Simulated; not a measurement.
# The substitutional impurity Cd_Sr in SrO (Fm-3m) at charge −1, part 2 of 3

Aim: the structure, spin and electronic states of Cd_Sr in SrO (Fm-3m) with charge −1. The model is a cell of 54 host atoms with 1 Sr taken out and 1 Cd put in.

Plane-wave PAW DFT, r2SCAN; relaxation and single points of a defect supercell at fixed charge in a uniform background.

So far: Set-up; Relaxing the atoms, r2SCAN.

## (3) Levels and charges at this geometry

Level of this step: plane-wave PAW DFT, r2SCAN; single point of a charged defect supercell on the structure relaxed with r2SCAN; PAW set soft_1.

Defect states can disperse in a cell of this size, so the energy is taken again at a 2×2×2 shifted mesh, on the relaxed structure. This run also reports how far each state near the gap is spread, and the spin density at the nuclei.

The sampling is now a 2×2×2 shifted mesh.

qm1_M1.point/input.yaml

```yaml
crystal:
  checkpoint: "../qm1_M1.relax.run"
  host: checkpoint
total_charge: -1
basis:
  ecutwfc: 500
  xc_grid: 2
hamiltonian:
  xc: r2scan
  pseudopotentials: { kind: paw, paw: { folder: soft_1 } }
kpoints:
  mp_grid: { grid: [2, 2, 2], shift: [0.5, 0.5, 0.5] }
magnetization:
  spin_polarized: true
  initial_magnetization: 1
  spin_locking: { lock_magnetization: hard }
scf:
  occupations: { method: fermi_dirac, width: 0.01 }
  max_iter: 80
output:
  forces: true
  eigenvalues: true
  charged_corrections:
    epsilon: 3.86
    static_epsilon: 21.43
    defect_position: [0.5, 0.5, 0.5]
  eigenstates: { localisation: true }
  populations: true
  efg: {}
  band_densities: [{ bands: [v1, v1] }, { bands: [c1, c1] }]
  write_density: true
  write_potential: true
  volumetric_format: npy
  elf: true
checkpoint:
  read: "../qm1_M1.relax.run"
  write: "../qm1_M1.point.run"
  compress: false
  write_wavefunctions: false
  write_every: 100000
```

Started as:

```console
> dft run input.yaml --threads 4 --pin off --max-ram 15073MiB --backend cpu --events-out ev --progress --plain --runs-dir out
```

Numbers of over 12 decimals in the logs are rounded to 6 here.

What it wrote:

```text
[...]
crystal.checkpoint: the structure is that of <dir>, a `relax` run, at its step 7: its result, under r2scan at a charge of -1 e; 54 atoms read, 0 with a starting moment; crystal.structure_sha256 for this input is
Sr, Cd: output.efg is read without spin–orbit coupling, which moves field gradients at and beside such atoms by some per cent and up to a factor of two; PAW files take it under magnetization.noncollinear and magnetization.spin_orbit
[...]
Crystal: 54 atoms, lattice volume = 927.516 Å³
Basis set: ecut = 500 eV, 23505 PW (Γ), exchange–correlation on 160×160×160 points (8 copies of the dense FFT grid, shifted against one another)
Bands: 276, of which v1, the nominal top of the filled ones, is band 222 counted from 1 (221 counted from 0)
Symmetry: 1 space group operations
[...]
k-points: 4 of 8 (time reversal used)
[...]
Stability of the state it starts from, as read at its close in the collinear treatment: not read, because the mixer in use, unlike msr1, does not test its closes by its own steps (another_mixer); its run was given moments
Starting moments: Σ|m| = 1 μB on 54 of 54 sites; this step starts from the density that it was given
[...]
SCF iter   1: F=—  HF=-116129.482683 eV  |F-HF|=—  |Δ(HF+E_count)|=         —  Δρ=2.99e-4 (↑2.86e-4 ↓2.99e-4)  dr2=3.42e-3  dr2_τ=4.36e-5  dr2_m=1.24e-4  M=1.000 μB ∫|m|=1.128 μB  β_m=1.20  ethr=4.75e-7  ⟨swp⟩=12.2  Hψ=21940  notcnv=0  defer=20
eigensolver tolerance schedule calibrated: the retry pair's looser diagonalisation under-reported the residual by θ = 0.39 (0.10/decade); [...]
[...]
SCF iter   2: F=—  HF=-116129.482156 eV  |F-HF|=—  |Δ(HF+E_count)|=   5.27e-4  Δρ=1.19e-4 (↑1.12e-4 ↓1.19e-4)  dr2=7.11e-4  dr2_τ=9.70e-6  dr2_m=2.56e-6  M=1.000 μB ∫|m|=1.131 μB  β_m=1.20  ethr=4.75e-7  ⟨swp⟩=2.4  Hψ=3374  notcnv=0  defer=18  κ⁻¹=1.0e0(r=1)
[...]
SCF iter   9: F=-116129.483726 eV  HF=-116129.483726 eV  |F-HF|=3.62e-9  |Δ(HF+E_count)|=   5.52e-9  Δρ=5.66e-7 (↑5.35e-7 ↓5.66e-7)  dr2=7.57e-9  dr2_τ=1.37e-10  dr2_m=3.50e-10  M=1.000 μB ∫|m|=1.133 μB  ethr=1.00e-11  ⟨swp⟩=8.5  Hψ=13080  notcnv=0
SCF 1 converged in 9 iterations: F = -116129.483726 eV  dr2 = 7.57e-9
[...]
this state was not tested for a lower state beside it, because the mixer in use, unlike msr1, does not test its closes by its own steps (another_mixer; see scf.mixing.algorithm and scf.lower_state_search)
SCF converged after 9 iterations
Magnetization: 1.0000 μB (222.0000 up, 221.0000 down)
Absolute magnetization: 1.1404 μB (∫|ρ↑−ρ↓|, with the PAW one-centre terms)
[...]
Per-site moments (μB) at R_I (Å): [(3.808736514298838e-5, 1.062302), (0.00662001, 1.056777), (3.970515760418384e-5, 1.063008), [... 51 left out ...]
Free energy (F): -116129.483726 eV
[...]
Internal energy: -116129.483726 eV  (E = F + TS)
E sigma→0 (E₀):  -116129.483726 eV
Fermi energy:    10.617343 (↑ 10.992203, ↓ 9.227914) eV
[...]
--- Forces (eV/Å), atoms counted from 1 ---
  atom   1  Sr     0.00090824     0.00074432     0.00636546
  atom   2  O      0.00309056     0.00243791    -0.00203028
  [... 22 atoms left out ...]
  atom  25  Sr    -0.00379061    -0.00792573    -0.00120985
  [... 1 atom left out ...]
  atom  27  Cd     0.01457509     0.01010441    -0.01228278
  [... 2 atoms left out ...]
  atom  30  O     -0.00439017    -0.00335136    -0.05214428
  atom  31  Sr     0.00368622    -0.00380652     0.00226599
  [... 2 atoms left out ...]
  atom  34  O     -0.00433188    -0.03733110     0.00476380
  [... 1 atom left out ...]
  atom  36  O      0.05392822    -0.00455178     0.00447673
  [... 6 atoms left out ...]
  atom  43  Sr    -0.00392003     0.00275189     0.00675548
  [... 2 atoms left out ...]
  atom  46  O     -0.03537817    -0.00257587     0.00346934
  [... 1 atom left out ...]
  atom  48  O     -0.00516478     0.05194775     0.00442725
  [... 3 atoms left out ...]
  atom  52  O     -0.00444172    -0.00350480     0.03600456
  [... 2 atoms left out ...]
  max |Σ_I F_I| component: 1.74e-2 eV/Å
--- PAW observables at the nuclei: V_zz in 10²¹ V/m², potentials from the cell's mean, atoms counted from 1 ---
  [... 48 lines on atoms farther from the defect left out ...]
  atom  25  Sr V_zz =    -1.420732   η = 0.1533   by run symmetry: allowed
            electrostatic potential = -5511.198464 V   contact ρ = 414136.132637 e/Å³   contact ρ_s (e/Å³): all electrons +0.125932, valence +0.125040
  [... 2 lines on atoms farther from the defect left out ...]
  atom  27  Cd V_zz =    -0.034002   η = 0.6385   by run symmetry: allowed
[...]
atom  30  O  V_zz =    +1.897591   η = 0.0011   by run symmetry: allowed
[...]
atom  31  Sr V_zz =    -1.403146   η = 0.1039   by run symmetry: allowed
[...]
atom  34  O  V_zz =    +1.552728   η = 0.0018   by run symmetry: allowed
[...]
atom  36  O  V_zz =    +1.926476   η = 0.0013   by run symmetry: allowed
[...]
atom  43  Sr V_zz =    -1.424191   η = 0.1190   by run symmetry: allowed
[...]
atom  46  O  V_zz =    +1.498887   η = 0.0019   by run symmetry: allowed
[...]
atom  48  O  V_zz =    +1.870210   η = 0.0014   by run symmetry: allowed
[...]
atom  52  O  V_zz =    +1.525041   η = 0.0018   by run symmetry: allowed
[...]
--- Charged-cell corrections in eV (Makov–Payne, q = -1.000 e, ε = 3.860 of the electrons, 21.430 with the ions) ---
[...]
E_corr1          = +0.552417  (monopole, q²α_M/2εL)
  F Makov-Payne    = n/a  (the rows are of the electrons' constant alone; dft place-levels tells what screens the charge)
[...]
--- Band table (eV; the first three rows and the last of 8) ---
[...]
[... further k-points left out ...]
--- Löwdin populations: 54 sites ---
  site symbol       q [e]    m [muB]
     0     Sr      8.3346     0.0001
     1      O      7.3869     0.0060
  [... 22 atoms left out ...]
    24     Sr      8.3457     0.0066
  [... 1 atom left out ...]
    26     Cd     19.1753     0.4892
  [... 2 atoms left out ...]
    29      O      7.3558     0.0700
    30     Sr      8.3456     0.0065
  [... 2 atoms left out ...]
    33      O      7.3581     0.0693
  [... 1 atom left out ...]
    35      O      7.3556     0.0701
  [... 6 atoms left out ...]
    42     Sr      8.3457     0.0066
  [... 2 atoms left out ...]
    45      O      7.3584     0.0692
  [... 1 atom left out ...]
    47      O      7.3560     0.0699
  [... 3 atoms left out ...]
    51      O      7.3582     0.0692
  [... 2 atoms left out ...]
  spilling = 0.017779 (of n_electrons = 443.000000)
--- Band densities, each state counted as filled ---
  window                                       electrons  max residual (eV)  cut levels
  bands: [v1, v1]                    1.000000 + 1.000000             3.4e-4           0
  bands: [c1, c1]                    1.000000 + 1.000000             2.9e-4           0
```

It took 5.8 min on 4 threads of Arm Neoverse V1, shared host; peak memory 6.6 GiB; 21 min of CPU time.

Reading the cycles: dr2 is the Hartree energy of the density residual (eV), the measure of convergence; HF is the Harris–Foulkes estimate of the energy, which meets the free energy F at convergence.

Under r2SCAN at a 2×2×2 shifted mesh the largest force component on this structure is 0.05 eV/Å.

From eigenstates.tsv, first k-point; energies on the run's zero. The participation number counts the atoms that a state is spread over, of 54; bands count from 0.

| spin | band | energy (eV) | occupation | participation | largest share on | share |
| --- | --- | --- | --- | --- | --- | --- |
| down | 215 | 7.337 | 1.00 | 19.6 | O52 | 0.09 |
| down | 216 | 7.367 | 1.00 | 21.1 | O6 | 0.06 |
| down | 217 | 7.390 | 1.00 | 28.5 | O40 | 0.05 |
| down | 218 | 7.390 | 1.00 | 28.5 | O32 | 0.05 |
| down | 219 | 7.556 | 1.00 | 8.7 | O34 | 0.21 |
| down | 220 | 7.556 | 1.00 | 8.7 | O52 | 0.17 |
| down | 221 | 10.890 | 0.00 | 5.9 | Cd27 | 0.37 |
| down | 222 | 11.854 | 0.00 | 47.0 | Sr1 | 0.03 |
| down | 223 | 11.898 | 0.00 | 47.1 | Sr7 | 0.03 |
| down | 224 | 11.898 | 0.00 | 47.1 | Sr19 | 0.03 |
| down | 225 | 12.381 | 0.00 | 45.3 | Sr5 | 0.03 |
| up | 216 | 7.335 | 1.00 | 24.6 | O2 | 0.07 |
| up | 217 | 7.335 | 1.00 | 24.5 | O52 | 0.08 |
| up | 218 | 7.344 | 1.00 | 21.2 | O4 | 0.06 |
| up | 219 | 7.434 | 1.00 | 22.5 | O2 | 0.09 |
| up | 220 | 7.434 | 1.00 | 22.4 | O2 | 0.09 |
| up | 221 | 10.275 | 1.00 | 5.5 | Cd27 | 0.38 |
| up | 222 | 11.849 | 0.00 | 47.3 | Sr1 | 0.03 |
| up | 223 | 11.895 | 0.00 | 47.2 | Sr7 | 0.03 |
| up | 224 | 11.895 | 0.00 | 47.2 | Sr19 | 0.03 |
| up | 225 | 12.358 | 0.00 | 44.9 | Sr5 | 0.03 |
| up | 226 | 12.405 | 0.00 | 46.2 | Sr17 | 0.04 |

Under r2SCAN at the first k-point of a 2×2×2 shifted mesh, the highest filled state is spin up, spread over 5 of 54 atoms, and the lowest empty one, 0.61 eV above it, is spin down, spread over 6 of 54 atoms.

Valence electrons by atom (Löwdin), nearest atoms first, with the excess over far atoms of the same element, which can also hold differences between inequivalent host sites (the log counts sites from 0):

| atom | distance from the centre (Å) | electrons | excess |
| --- | --- | --- | --- |
| Cd27 | 0.03 | 19.175 | - |
| O36 | 2.71 | 7.356 | -0.024 |
| O48 | 2.71 | 7.356 | -0.024 |
| O30 | 2.72 | 7.356 | -0.024 |
| O52 | 2.73 | 7.358 | -0.021 |
| O34 | 2.74 | 7.358 | -0.021 |
| O46 | 2.74 | 7.358 | -0.021 |
| Sr43 | 3.60 | 8.346 | 0.012 |

The largest moments in the atoms' spheres: Cd27 0.22, O46 0.08, O52 0.08, O34 0.07, O48 0.07, O30 0.07 μB.

Contact couplings A = (2/3) μ0 ge μB gN μN ρs / (2S h), for each element's most abundant magnetic isotope:

| atom | isotope | distance from the centre (Å) | contact spin density (e/Å³) | A (MHz) |
| --- | --- | --- | --- | --- |
| Cd27 | 111Cd | 0.03 | 67.3 | -9493.3 |
| O36 | 17O | 2.71 | 0.650 | -58.4 |
| O30 | 17O | 2.72 | 0.650 | -58.4 |
| O48 | 17O | 2.71 | 0.649 | -58.3 |
| O34 | 17O | 2.74 | 0.643 | -57.7 |
| O52 | 17O | 2.73 | 0.642 | -57.7 |
| O46 | 17O | 2.74 | 0.642 | -57.6 |
| Sr37 | 87Sr | 5.18 | 0.277 | -8.0 |
| Sr49 | 87Sr | 5.17 | 0.276 | -8.0 |
| Sr13 | 87Sr | 5.18 | 0.276 | -7.9 |

Spin density in the ac plane at fractional y = 0.500, through the centre, with atoms of Sr and Cd within 0.45 Å of it.

Ten even steps from '_' (-1.12 × 1e-2 e/Å³) to '@' (5.84 × 1e-2 e/Å³), each cell a mean:
```
..............................................................
..............................................................
..............................................................
..............................................................
..............................................................
..............................................................
..............................................................
....................::::::::::::..............................
..................::::--==++++==--::..........................
..................::--++**********==::........................
..................::--++##--__..--**++--::....................
....................::==**==..@@==--##++::....................
....................::--++##----::__****==::..................
......................::--++##**====####==::..................
..........................::==++######++==::..................
............................::----====----::..................
................................::::::::::....................
..............................................................
..............................................................
..............................................................
..............................................................
..............................................................
..............................................................
..............................................................
```
Columns run along a (10.9 Å), rows up along c (10.9 Å). Atoms in or near the plane, at fractional coordinates: Sr at (0.17, 0.17), Sr at (0.17, 0.50), Sr at (0.17, 0.83), Sr at (0.50, 0.17), Cd at (0.50, 0.50), Sr at (0.50, 0.83), Sr at (0.83, 0.17), Sr at (0.83, 0.50), Sr at (0.83, 0.83).

[end of part 2 of 3]

[Logs are printed without paths, hosts, clocks, repeated set-up lines and the standing remarks that a program may print on its own settings, such as how far it seeks lower states.]

[Hosts, paths, dates, database ids (printed as entryN), source tags and the programs' standing remarks are cut or masked in the printed files.]

[A defect's name tells the site on which it was built; relaxed atoms can leave that site.]

[For some hosts the program warned that the k-mesh of the response run may be too coarse for force constants and the static dielectric constant; such warnings are not shown here.]
